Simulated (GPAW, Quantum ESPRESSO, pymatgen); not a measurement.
# Cu (Copper): is the PBE cell converged?

A determination of Cu (Copper) (doi:10.1007/BF01174717, 1988; from the Crystallography Open Database) has the symmetry Fm-3m by its coordinates and, in the standard setting, a = 3.6130 Å, at 293 K. Of 3 other database entries left by a screen for date, conditions and known doubts (one for each paper, copies merged, outliers from papers on other subjects dropped), 3 agree within 0.3 % on the edges; their volumes differ by +0.1 to +0.2 %. The calculations give a static lattice, without the thermal and zero-point expansion that the measured cell holds, so a cell somewhat smaller than measured can be the better one. Before PBE is judged against this, how far do numerical settings and the program move its result?

Main program and level: Quantum ESPRESSO 7.5; plane-wave DFT, scalar-relativistic, without spin-orbit coupling; levels PBE, program as each step says.

## 1. Starting point

The structure is cubic, space group Fm-3m (No. 225). Conventional cell: a = 3.613 Å, b = 3.613 Å, c = 3.613 Å, α = 90.00°, β = 90.00°, γ = 90.00°. Nearest to Cu lie 12 Cu at 2.55 Å.

## 2. PBE, the base run (Quantum ESPRESSO, GBRV 1.5 ultrasoft)

PBE is the base level; it sets the cell against which the other runs are read. The cutoff is 544 eV.

The input, pw.in:

```
&control
  calculation = 'vc-relax'
  pseudo_dir = './'
  outdir = './tmp'
  disk_io = 'none'
  tstress = .true.
  tprnfor = .true.
  forc_conv_thr = 3.89e-04
  etot_conv_thr = 1.0e-4
  nstep = 60
/
&system
  ibrav = 0
  nat = 1
  ntyp = 1
  ecutwfc = 40
  ecutrho = 240
  occupations = 'smearing'
  smearing = 'fd'
  degauss = 0.00367
/
&electrons
  conv_thr = 5.0e-09
  mixing_beta = 0.4
  electron_maxstep = 120
/
&ions
/
&cell
  press_conv_thr = 0.15
/
ATOMIC_SPECIES
  Cu 63.546 cu_pbe_v1.2.uspp.F.UPF
CELL_PARAMETERS angstrom
  0.00000000 1.80650000 1.80650000
  1.80650000 0.00000000 1.80650000
  1.80650000 1.80650000 0.00000000
ATOMIC_POSITIONS crystal
  Cu 0.00000000 0.00000000 0.00000000
K_POINTS automatic
  16 16 16 0 0 0
```

The run is started by

```console
$ OMP_NUM_THREADS=1 mpirun -n 4 pw.x -nk 4 -in pw.in > pw.x.log
```

Log:

```text
Program PWSCF v.7.5 starts

     This program is part of the open-source Quantum ESPRESSO suite
     for quantum simulation of materials; please cite
         "P. Giannozzi et al., J. Phys.:Condens. Matter 21 395502 (2009);
         "P. Giannozzi et al., J. Phys.:Condens. Matter 29 465901 (2017);
         "P. Giannozzi et al., J. Chem. Phys. 152 154105 (2020);
          URL
     in publications or presentations arising from this work. More details at

     Parallel version (MPI & OpenMP), running on       4 processor cores
     Number of MPI processes:                 4
     Threads/MPI process:                     1

     MPI processes distributed on     1 nodes
     56351 MiB available memory on the printing compute node when the environment starts

     Current dimensions of program PWSCF are:
     Max number of different atomic species (ntypx) = 10
     Max number of k-points (npk) =  40000
     Max angular momentum in pseudopotentials (lmaxx) =  4
     Message from routine setup:
     using ibrav=0 with symmetry is DISCOURAGED, use correct ibrav instead

     K-points division:     npool     =       4
     Subspace diagonalization in iterative solution of the eigenvalue problem:
     a serial algorithm will be used

     G-vector sticks info
     --------------------
     sticks:   dense  smooth     PW     G-vecs:    dense   smooth      PW
     Sum         379     253     91                 5029     2733     561

     Using Slab Decomposition

     bravais-lattice index     =            0
     lattice parameter (alat)  =       4.8278  a.u.
     unit-cell volume          =      79.5684 (a.u.)^3
     number of atoms/cell      =            1
     number of atomic types    =            1
     number of electrons       =        19.00
     number of Kohn-Sham states=           14
     kinetic-energy cutoff     =      40.0000  Ry
     charge density cutoff     =     240.0000  Ry
     scf convergence threshold =      5.0E-09
     mixing beta               =       0.4000
     number of iterations used =            8  plain     mixing
     energy convergence thresh.=      1.0E-04
     force convergence thresh. =      3.9E-04
     press convergence thresh. =      1.5E-01
     Exchange-correlation= SLA  PW   PBE  PBE
                           (   1   4   3   4   0   0   0)
     nstep                     =           60

     celldm(1)=   4.827828  celldm(2)=   0.000000  celldm(3)=   0.000000
     celldm(4)=   0.000000  celldm(5)=   0.000000  celldm(6)=   0.000000

     crystal axes: (cart. coord. in units of alat)
               a(1) = (   0.000000   0.707107   0.707107 )
               a(2) = (   0.707107   0.000000   0.707107 )
               a(3) = (   0.707107   0.707107   0.000000 )

     reciprocal axes: (cart. coord. in units 2 pi/alat)
               b(1) = ( -0.707107  0.707107  0.707107 )
               b(2) = (  0.707107 -0.707107  0.707107 )
               b(3) = (  0.707107  0.707107 -0.707107 )

     PseudoPot. # 1 for Cu read from file:
     ./cu_pbe_v1.2.uspp.F.UPF
     Pseudo is Ultrasoft + core correction, Zval = 19.0
     Generated by new atomic code, or converted to UPF format
     Using radial grid of  867 points,  6 beta functions with:
                l(1) =   0
                l(2) =   0
                l(3) =   1
                l(4) =   1
                l(5) =   2
                l(6) =   2
     Q(r) pseudized with  8 coefficients,  rinner =    1.150   1.150   1.150
                                                       1.150   1.150

     atomic species   valence    mass     pseudopotential
     Cu               19.00    63.54600     Cu( 1.00)

     48 Sym. Ops., with inversion, found

   Cartesian axes

     site n.     atom                  positions (alat units)
         1        Cu     tau(   1) = (   0.0000000   0.0000000   0.0000000  )

     number of k points=   145  Fermi-Dirac smearing, width (Ry)=  0.0037
     [... k-point list left out ...]

     Dense  grid:     5029 G-vectors     FFT dimensions: (  24,  24,  24)

     Smooth grid:     2733 G-vectors     FFT dimensions: (  20,  20,  20)

     Estimated max dynamical RAM per process >      12.25 MB

     Estimated total dynamical RAM >      45.31 MB

     Check: negative core charge=   -0.000002

     Initial potential from superposition of free atoms

     starting charge      18.0000, renormalised to      19.0000
     Starting wfcs are   13 randomized atomic wfcs +    1 random wfcs

     total cpu time spent up to now is        0.7 secs

     per-process dynamical memory:    12.8 Mb

     Self-consistent Calculation

     iteration #  1     ecut=    40.00 Ry     beta= 0.40
     Davidson diagonalization with overlap
     ethr =  1.00E-02,  avg # of iterations =  5.0

     total cpu time spent up to now is        1.1 secs

     total energy              =    -401.73249695 Ry
     estimated scf accuracy    <       5.17358287 Ry

     iteration #  2     ecut=    40.00 Ry     beta= 0.40
     Davidson diagonalization with overlap
     ethr =  1.00E-02,  avg # of iterations =  3.0

     total cpu time spent up to now is        1.5 secs

     total energy              =    -403.48178332 Ry
     estimated scf accuracy    <       2.91058113 Ry

     iteration #  3     ecut=    40.00 Ry     beta= 0.40
[...]
Results may differ from those at the preceding step.

     G-vector sticks info
     --------------------
     sticks:   dense  smooth     PW     G-vecs:    dense   smooth      PW
     Sum         379     253     91                 5029     2733     561

     Using Slab Decomposition

     bravais-lattice index     =            0
     lattice parameter (alat)  =       4.8278  a.u.
     unit-cell volume          =      80.5144 (a.u.)^3
     number of atoms/cell      =            1
     number of atomic types    =            1
     number of electrons       =        19.00
     number of Kohn-Sham states=           14
     kinetic-energy cutoff     =      40.0000  Ry
     charge density cutoff     =     240.0000  Ry
     scf convergence threshold =      5.0E-09
     mixing beta               =       0.4000
     number of iterations used =            8  plain     mixing
     press convergence thresh. =      1.5E-01
     Exchange-correlation= SLA  PW   PBE  PBE
                           (   1   4   3   4   0   0   0)

     celldm(1)=   4.827828  celldm(2)=   0.000000  celldm(3)=   0.000000
     celldm(4)=   0.000000  celldm(5)=   0.000000  celldm(6)=   0.000000

     crystal axes: (cart. coord. in units of alat)
               a(1) = (  -0.000000   0.709898   0.709898 )
               a(2) = (   0.709898  -0.000000   0.709898 )
               a(3) = (   0.709898   0.709898  -0.000000 )

     reciprocal axes: (cart. coord. in units 2 pi/alat)
               b(1) = ( -0.704326  0.704326  0.704326 )
               b(2) = (  0.704326 -0.704326  0.704326 )
               b(3) = (  0.704326  0.704326 -0.704326 )

     PseudoPot. # 1 for Cu read from file:
     ./cu_pbe_v1.2.uspp.F.UPF
     Pseudo is Ultrasoft + core correction, Zval = 19.0
     Generated by new atomic code, or converted to UPF format
     Using radial grid of  867 points,  6 beta functions with:
                l(1) =   0
                l(2) =   0
                l(3) =   1
                l(4) =   1
                l(5) =   2
                l(6) =   2
     Q(r) pseudized with  8 coefficients,  rinner =    1.150   1.150   1.150
                                                       1.150   1.150

     atomic species   valence    mass     pseudopotential
     Cu               19.00    63.54600     Cu( 1.00)

     48 Sym. Ops., with inversion, found

   Cartesian axes

     site n.     atom                  positions (alat units)
         1        Cu     tau(   1) = (   0.0000000   0.0000000   0.0000000  )

     number of k points=   145  Fermi-Dirac smearing, width (Ry)=  0.0037
     [... k-point list left out ...]

     Dense  grid:     5029 G-vectors     FFT dimensions: (  24,  24,  24)

     Smooth grid:     2733 G-vectors     FFT dimensions: (  20,  20,  20)

     Estimated max dynamical RAM per process >      12.32 MB

     Estimated total dynamical RAM >      45.60 MB

     Check: negative core charge=   -0.000002

     Initial potential from superposition of free atoms

     starting charge      18.0000, renormalised to      19.0000
     Starting wfcs are   13 randomized atomic wfcs +    1 random wfcs

[...]
per-process dynamical memory:    17.8 Mb

     Self-consistent Calculation

[...]
c_bands:  1 eigenvalues not converged
[...]
total energy              =    -403.78241652 Ry
[...]
iteration # 20     ecut=    40.00 Ry     beta= 0.40
     Davidson diagonalization with overlap
     ethr =  3.17E-10,  avg # of iterations =  2.0

     total cpu time spent up to now is       14.0 secs

     total energy              =    -403.78241650 Ry
     estimated scf accuracy    <       0.00000022 Ry

     iteration # 21     ecut=    40.00 Ry     beta= 0.40
     Davidson diagonalization with overlap
     ethr =  3.17E-10,  avg # of iterations =  1.0

     total cpu time spent up to now is       14.2 secs

     total energy              =    -403.78241650 Ry
     estimated scf accuracy    <       0.00000010 Ry

     iteration # 22     ecut=    40.00 Ry     beta= 0.40
     Davidson diagonalization with overlap
     ethr =  3.17E-10,  avg # of iterations =  1.0

     total cpu time spent up to now is       14.4 secs

     total energy              =    -403.78241648 Ry
     estimated scf accuracy    <       0.00000007 Ry

     iteration # 23     ecut=    40.00 Ry     beta= 0.40
     Davidson diagonalization with overlap
     ethr =  3.17E-10,  avg # of iterations =  1.6

     total cpu time spent up to now is       14.7 secs

     total energy              =    -403.78241649 Ry
     estimated scf accuracy    <       0.00000002 Ry

     iteration # 24     ecut=    40.00 Ry     beta= 0.40
     Davidson diagonalization with overlap
     ethr =  7.95E-11,  avg # of iterations =  1.4

     total cpu time spent up to now is       14.9 secs

     End of self-consistent calculation
     [... eigenvalues left out ...]
     the Fermi energy is    15.8396 ev

!    total energy              =    -403.78241649 Ry
     estimated scf accuracy    <          9.6E-10 Ry
     smearing contrib. (-TS)   =      -0.00018864 Ry
     internal energy E=F+TS    =    -403.78222785 Ry

     The total energy is F=E-TS. E is the sum of the following terms:
     one-electron contribution =    -269.72598303 Ry
     hartree contribution      =     146.22058155 Ry
     xc contribution           =     -38.81103401 Ry
     ewald contribution        =    -241.46579237 Ry

     convergence has been achieved in  24 iterations

     Forces acting on atoms (cartesian axes, Ry/au):

     atom    1 type  1   force =     0.00000000    0.00000000    0.00000000

     Total force =     0.000000     Total SCF correction =     0.000000

     Computing stress (Cartesian axis) and pressure

          total   stress  (Ry/bohr**3)                   (kbar)     P=        2.02
   0.00001372   0.00000000   0.00000000            2.02        0.00        0.00
   0.00000000   0.00001372   0.00000000            0.00        2.02        0.00
   0.00000000   0.00000000   0.00001372            0.00        0.00        2.02

     Message from routine punch:
     Nothing written, as per user request (disk_io='none')

     [... timings left out ...]
=------------------------------------------------------------------------------=
   JOB DONE.
=------------------------------------------------------------------------------=
```

The job ended after 16 s (4 MPI ranks of Arm Neoverse N1, shared host; peak memory 0.2 GiB; 62 s of CPU time).

The steps of the relaxation:

```tsv
step	energy less that of the first step (eV)	largest force (eV/Å)	volume (Å³)
1	0.0000	0.0000	11.79
2	-0.0011	0.0000	11.93
3	-0.0014	0.0000	11.93
```

```tsv
conventional cell, symmetrised	before	after	change
a (Å)	3.613	3.627	+0.4 %
b (Å)	3.613	3.627	+0.4 %
c (Å)	3.613	3.627	+0.4 %
volume (Å³/atom)	11.79	11.93	+1.2 %
```

The relaxed structure:

```
Cu
1.0
     0.00000    1.81363    1.81363
     1.81363    0.00000    1.81363
     1.81363    1.81363    0.00000
Cu
1
Direct
  0.00000 0.00000 0.00000
```

Quantum ESPRESSO ends a cell relaxation with one calculation on a basis chosen anew, whose energy isn't comparable with those of the walk. The program keeps the symmetry of the start, so no distortion to lower symmetry was tested.

Conventional cell: a = 3.6273 Å (+0.39 %); volume 11.931 Å³ an atom.

PBE: volume error +1.2 %.

## 3. PBE, k-mesh 8×8×8

This run takes the base input with another k-mesh, to see whether the cell has converged in Brillouin-zone sampling.

Changes to pw.in since step 2:

```diff
@@ -40,2 +40,2 @@
 K_POINTS automatic
-  16 16 16 0 0 0
+  8 8 8 0 0 0
```

Log:

```text
[banner, memory and clock lines left out]
Program PWSCF v.7.5 starts

          URL

     Message from routine setup:
     using ibrav=0 with symmetry is DISCOURAGED, use correct ibrav instead

     G-vector sticks info

     bravais-lattice index     =            0
     lattice parameter (alat)  =       4.8278  a.u.
     unit-cell volume          =      79.5684 (a.u.)^3
     number of atoms/cell      =            1
[...]
Total force =     0.000000     Total SCF correction =     0.000000

     Computing stress (Cartesian axis) and pressure

          total   stress  (Ry/bohr**3)                   (kbar)     P=        2.01
[...]
-0.00000000   0.00001364  -0.00000000           -0.00        2.01       -0.00
  -0.00000000  -0.00000000   0.00001364           -0.00       -0.00        2.01

     Message from routine punch:
     Nothing written, as per user request (disk_io='none')

     [... timings left out ...]
[key lines of the parts left out:]
!    total energy              =    -403.78019376 Ry
the Fermi energy is    15.6838 ev
convergence has been achieved in  21 iterations
```

It took 8.4 s on 4 MPI ranks; peak memory 0.2 GiB; 34 s of CPU time.

Conventional cell: a = 3.6353 Å (+0.62 %); volume 12.010 Å³ an atom.

PBE, k-mesh 8×8×8: volume error +1.9 %, against +1.2 % for PBE; the edges move by 0.22 % at most.

## 4. PBE, cutoff 735 eV

This run takes the base input with another plane-wave cutoff, for wavefunctions and density alike. Stress converges more slowly with the basis than energy does, so cells feel a low cutoff first.

Changes to pw.in since step 3:

```diff
@@ -15,4 +15,4 @@
   ntyp = 1
-  ecutwfc = 40
-  ecutrho = 240
+  ecutwfc = 54
+  ecutrho = 324
   occupations = 'smearing'
@@ -40,2 +40,2 @@
 K_POINTS automatic
-  8 8 8 0 0 0
+  16 16 16 0 0 0
```

Log:

```text
[banner, memory and clock lines left out]
Program PWSCF v.7.5 starts

          URL

     Message from routine setup:
     using ibrav=0 with symmetry is DISCOURAGED, use correct ibrav instead

     G-vector sticks info

     bravais-lattice index     =            0
     lattice parameter (alat)  =       4.8278  a.u.
     unit-cell volume          =      79.5684 (a.u.)^3
     number of atoms/cell      =            1
[...]
Total force =     0.000000     Total SCF correction =     0.000000

     Computing stress (Cartesian axis) and pressure

          total   stress  (Ry/bohr**3)                   (kbar)     P=        0.47
[...]
0.00000000   0.00000322   0.00000000            0.00        0.47        0.00
   0.00000000   0.00000000   0.00000322            0.00        0.00        0.47

     Message from routine punch:
     Nothing written, as per user request (disk_io='none')

     [... timings left out ...]
[key lines of the parts left out:]
!    total energy              =    -403.78475722 Ry
the Fermi energy is    15.8530 ev
convergence has been achieved in  25 iterations
```

Wall time 52 s (4 MPI ranks); peak memory 0.23 GiB.

Conventional cell: a = 3.6262 Å (+0.37 %); volume 11.921 Å³ an atom.

PBE, cutoff 735 eV: volume error +1.1 %, against +1.2 % for PBE; the edges move by 0.03 % at most.

## 5. PBE (GPAW)

Another program, GPAW, with other potentials tests how much of the PBE result belongs to the implementation.

An ASE script drives it: GPAW 26.7.0, plane waves to 700 eV, k-mesh 16×16×16, Fermi–Dirac 0.05 eV, symmetry fixed, BFGS on atoms and cell to 0.01 eV/Å.

The run is started by

```console
$ OMP_NUM_THREADS=1 mpirun -n 4 gpaw python run.py > run.log
```

Log:

```text
Step     Time          Energy          fmax
BFGS:    0 --:--:--       -3.686233        0.189263
BFGS:    1 --:--:--       -3.688211        0.099359
BFGS:    2 --:--:--       -3.689474        0.002606
converged: True
cell: [ 2.56936  2.56936  2.56936 60.      60.      60.     ]
pressure (GPa): 0.035
```

Conventional cell: a = 3.6336 Å (+0.57 %); volume 11.994 Å³ an atom.

PBE (GPAW): volume error +1.7 %, against +1.2 % for PBE; the edges move by 0.18 % at most.

## 6. Side by side

```tsv
run	Δa (%)	ΔV (%)	wall time
PBE	+0.39	+1.2	16 s
PBE, k-mesh 8×8×8	+0.62	+1.9	8.4 s
PBE, cutoff 735 eV	+0.37	+1.1	52 s
PBE (GPAW)	+0.57	+1.7	–
```

Quantum ESPRESSO times are on 4 MPI ranks of Arm Neoverse N1, shared host.

## 7. Outcome

| Property | Result |
| --- | --- |
| measured volume | 11.791 Å³ an atom |
| PBE, base settings | 11.931 Å³ an atom (+1.2 %) |
| range over the runs of the table | +1.1 to +1.9 % |

Among the runs of the table, settings and programs move the PBE volume by 0.7 points at most (PBE, k-mesh 8×8×8) and single edges by 0.22 %, against a volume error of +1.2 % in the base run. A higher cutoff moves no edge by more than 0.03 %; the mesh wasn't tightened in the runs shown. Across programs and their potentials the volume differs by +0.5 points (PBE (GPAW)); their own cutoffs and meshes weren't tested, so this compares set-ups and not programs. Thermal and zero-point motion add to the measured volume, from a few tenths of a percent in stiff or open networks to a few percent in soft salts, soft metals and crystals of the lightest elements. A static lattice lacks it, so the fair target lies below the measured volume, by an amount that wasn't calculated. The other entries differ from the reference by up to 0.2 % in volume. The series held 14 more runs that this account leaves out, of which 2 used unsound settings on purpose and 4 others didn't finish. Their results may lie outside the ranges given here.

[Logs are printed without paths, hosts, clocks, repeated set-up lines and the standing remarks that a program may print on its own settings, such as how far it seeks lower states.]

[Hosts, paths, dates, database ids (printed as entryN), source tags and the programs' standing remarks are cut or masked in the printed files.]

[Quantum ESPRESSO's closing line is left out.]
